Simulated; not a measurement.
# Ni4N: parallel and opposed starts, part 2 of 2

Aim: find out whether Ni4N carries moments, and which collinear order costs least.

Plane-wave spin-polarised DFT; first run at PBEsol; each input names its own settings.

So far, largest site moment (μB): step 2 (run 1 (ferro ++++)) 0.663; step 3 (run 2 (antiferro ++−−)) 0.663; step 4 (run 3 (antiferro q=(1/2,1/2,1/2) +−+−+−+−)) 0.337.

### Step 5. Order 4, typed as antiferro q=(0,0,1/2) +−−++−−+

Level of this step: PBEsol; plane-wave spin-polarised DFT, collinear, PAW, self-consistent single point; PAW set soft_1.

The density is converged from the given moments; the state reached depends on that start.

This order needs a doubled cell of 10 atoms.

This run holds the same structure in another cell (a 7.430 → 3.715 Å, b 5.254 → 3.715 Å, c 5.254 → 7.430 Å, α 60.0 → 90.0°, β 45.0 → 90.0°, γ 45.0 → 90.0°).

input.yaml reads:

```yaml
crystal:
  lattice:
    - [3.715139, 0.0, 0.0]
    - [0.0, 3.715139, 0.0]
    - [0.0, 0.0, 7.430278]
  atoms:
    - { symbol: Ni, position: [0.0, 0.0, 0.0], spin: 1.0 }
    - { symbol: Ni, position: [0.0, 0.0, 0.5], spin: -1.0 }
    - { symbol: Ni, position: [0.5, 0.5, 0.0], spin: -1.0 }
    - { symbol: Ni, position: [0.5, 0.5, 0.5], spin: 1.0 }
    - { symbol: Ni, position: [0.5, 0.0, 0.25], spin: 1.0 }
    - { symbol: Ni, position: [0.5, 0.0, 0.75], spin: -1.0 }
    - { symbol: Ni, position: [0.0, 0.5, 0.25], spin: -1.0 }
    - { symbol: Ni, position: [0.0, 0.5, 0.75], spin: 1.0 }
    - { symbol: "N", position: [0.5, 0.5, 0.25] }
    - { symbol: "N", position: [0.5, 0.5, 0.75] }
magnetization:
  spin_polarized: true
kpoints:
  mp_grid: { grid: [10, 10, 5] }
hamiltonian:
  xc: pbesol
  pseudopotentials: { kind: paw, paw: { folder: soft_1 }, xc_functional: pbe }
scf:
  occupations: { method: fermi_dirac, width: 0.1 }
  lower_state_search: "off"
checkpoint:
  write: ground.run
  compress: false
  write_wavefunctions: false
  write_every: 100000
```

Launch:

```console
$ dft run input.yaml --threads 4 --pin off --max-ram 8192MiB --backend cpu --events-out ev --progress --plain --runs-dir out
```

Numbers of over 12 decimals in the logs are rounded to 6 here.

Log:

```text
[...]
Crystal: 10 atoms, lattice volume = 102.555 Å³
Basis set: ecut = 420 eV, 2041 PW (Γ)
Bands: 98, of which v1, the nominal top of the filled ones, is band 77 counted from 1 (76 counted from 0)
Symmetry: 8 space group operations
[...]
k-points: 63 of 500 (time reversal used)
[...]
Starting moments: Σ|m| = 8 μB on 8 of 10 sites
[...]
Free energy (F): -47196.487238 eV
[...]
Internal energy: -47195.921814 eV  (E = F + TS)
E sigma→0 (E₀):  -47196.204526 eV
Entropy (-TS):   -0.565424 eV (-56.542 meV/atom)
Fermi energy:    16.390785 eV
[...]
[key lines of the parts left out:]
SCF converged after 29 iterations
Magnetization: 0.0000 μB (77.0000 up, 77.0000 down)
```

The job ended after 38 s (4 threads of Arm Neoverse V2, shared host; peak memory 0.98 GiB; 2.5 min of CPU time).

The run ends antiferromagnetic, with moments up to 0.390 μB; some typed moments fell under 0.15 μB, 3.92 meV an atom above the first run in free energy.

### Step 6. Order 5, typed as antiferro q=(0,0,1/2) +−+−+−−+

The density is converged from the given moments; the state reached depends on that start.

This order needs a doubled cell of 10 atoms.

Edit input.yaml of step 5 so:

```diff
@@ -8,4 +8,4 @@
     - { symbol: Ni, position: [0.0, 0.0, 0.5], spin: -1.0 }
-    - { symbol: Ni, position: [0.5, 0.5, 0.0], spin: -1.0 }
-    - { symbol: Ni, position: [0.5, 0.5, 0.5], spin: 1.0 }
+    - { symbol: Ni, position: [0.5, 0.5, 0.0], spin: 1.0 }
+    - { symbol: Ni, position: [0.5, 0.5, 0.5], spin: -1.0 }
     - { symbol: Ni, position: [0.5, 0.0, 0.25], spin: 1.0 }
```

Log:

```text
[...]
Crystal: 10 atoms, lattice volume = 102.555 Å³
Basis set: ecut = 420 eV, 2041 PW (Γ)
Bands: 98, of which v1, the nominal top of the filled ones, is band 77 counted from 1 (76 counted from 0)
Symmetry: 8 space group operations
[...]
k-points: 63 of 500 (time reversal used)
[...]
Starting moments: Σ|m| = 8 μB on 8 of 10 sites
[...]
Free energy (F): -47196.487238 eV
[...]
Internal energy: -47195.921814 eV  (E = F + TS)
E sigma→0 (E₀):  -47196.204526 eV
Entropy (-TS):   -0.565425 eV (-56.542 meV/atom)
Fermi energy:    16.390827 eV
[...]
[key lines of the parts left out:]
SCF converged after 27 iterations
Magnetization: 0.0000 μB (77.0000 up, 77.0000 down)
```

It took 33 s on 4 threads; peak memory 0.97 GiB.

The run ends antiferromagnetic, with moments up to 0.390 μB; some typed moments fell under 0.15 μB, 3.92 meV an atom above the first run in free energy.

### Step 7. Energies of the orders

Lowest of the starts tried; no proof of the ground state; «order kept» is no where a typed moment turned over or fell under 0.15 μB. Ranking, by row:

```
                       typed order        final state  order kept  energy over the lowest (meV an atom)  energy (meV a magnetic atom)  largest moment (μB)  net moment (μB a cell)  atoms
                    antiferro ++--      ferromagnetic          no                                     0                             0                0.663                   1.367      5
                        ferro ++++      ferromagnetic         yes                                     0                             0                0.663                   1.367      5
    antiferro q=(0,0,1/2) +--++--+  antiferromagnetic          no                                 3.916                         4.894                 0.39                       0     10
    antiferro q=(0,0,1/2) +-+-+--+  antiferromagnetic          no                                 3.916                         4.894                 0.39                       0     10
antiferro q=(1/2,1/2,1/2) +-+-+-+-  antiferromagnetic          no                                 4.138                         5.173                0.337                       0     10
```

### Step 8. Results

| Quantity | Value |
| --- | --- |
| lowest state found | ferromagnetic (typed antiferro ++−−) |
| largest site moment in that state | 0.663 μB |
| net moment a cell in that state | 1.37 μB |
| next state | antiferromagnetic, 4.89 meV a magnetic atom higher |

In words: Of the runs that finished, the ferromagnetic state from the start «antiferro ++−−» lies lowest, with moments up to 0.663 μB, 4.9 meV a magnetic atom below the next, an antiferromagnetic state. 4 of 5 starts lost or turned typed moments, so their energies belong to the state reached, not the one typed. These are free energies at a smearing of 0.1 eV; extrapolated to zero width the step to the next state is 8.18 meV a magnetic atom.

Caveats: Only free energies at a smearing of 0.1 eV are compared; with states at the Fermi level the differences shift at zero width. Only 3 distinct end states were reached, which is no proof of the ground state: further patterns and wavevectors are not in the ranking. The cell is a computed entry of a database, at its computed volume; whether it is the phase that this substance takes at low temperature was not checked, so the results belong to this structure alone. The program's own search for lower states was off in the run that this rests on.

[Logs and program files are shortened in this print: banners, set-up blocks, solver, clock and traceback lines can be left out without a mark of their own.]

[Logs are printed without paths, hosts, clocks, repeated set-up lines and the standing remarks that a program may print on its own settings, such as how far it seeks lower states.]

[Hosts, paths, dates, database ids (printed as entryN), source tags and the programs' standing remarks are cut or masked in the printed files.]

[Where a cell is said to come from a database of computed structures, the database is the Materials Project.]
